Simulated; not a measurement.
## Lattice dynamics of TiRh (Pm-3m)

The structure is cubic, space group Pm-3m (No. 221). Conventional cell: a = 3.071 Å, b = 3.071 Å, c = 3.071 Å, α = 90.00°, β = 90.00°, γ = 90.00°. Nearest to Ti lie 8 Rh at 2.66 Å. Rh has 8 Ti at 2.66 Å nearest. Farther neighbours are not listed.

* method: DFT PBEsol, scalar-relativistic, plane waves, PAW; PAW set soft_1
* program: unnamed code
* settings of one run: cutoff 420 eV, 16×16×16 k-mesh, 4×4×4 q-mesh, Methfessel-Paxton occupations, smearing width 0.2 eV, PAW set soft 1
* cost: 4 runs, 5.5 min in all on 4 threads of Intel Xeon 6975P-C (Granite Rapids), shared host (the runs of this entry)
* notes: The program’s warnings: vibrations at or below zero. With no gap, or one that is small against the smearing, the frequencies hang on the k mesh and the smearing, most of all near Kohn anomalies. The phonon runs are without spin polarisation, although the cell has an odd electron count. The PAW files were made for PBE and serve the other functionals too. These are harmonic frequencies at zero temperature: anharmonic shifts, linewidths and thermal expansion are left out.
* space group after relaxation (within 0.01 Å): Pm-3m
* volume per atom: 14.5 Å³
* electronic character: no gap on this mesh
* highest optical mode at the zone centre (no LO-TO term): 193 cm⁻¹
* lowest optical zone-centre mode: 193 cm⁻¹
* lowest mode on the q mesh (acoustic modes at Γ apart): -98.3 cm⁻¹
* highest frequency on the path or at a solved wavevector: 267 cm⁻¹
* imaginary modes on the 4×4×4 q mesh: yes

Modes are clearly imaginary (beyond 10i cm⁻¹) at 3 of the 10 irreducible wavevectors, most at q = (0.25, 0.25, 0.25) (98.3i cm⁻¹), so this structure is not a minimum of the energy. The optical modes at Γ form one degenerate level at 193 cm⁻¹.

[Hosts, paths, dates, database ids (printed as entryN), source tags and the programs' standing remarks are cut or masked in the printed files.]
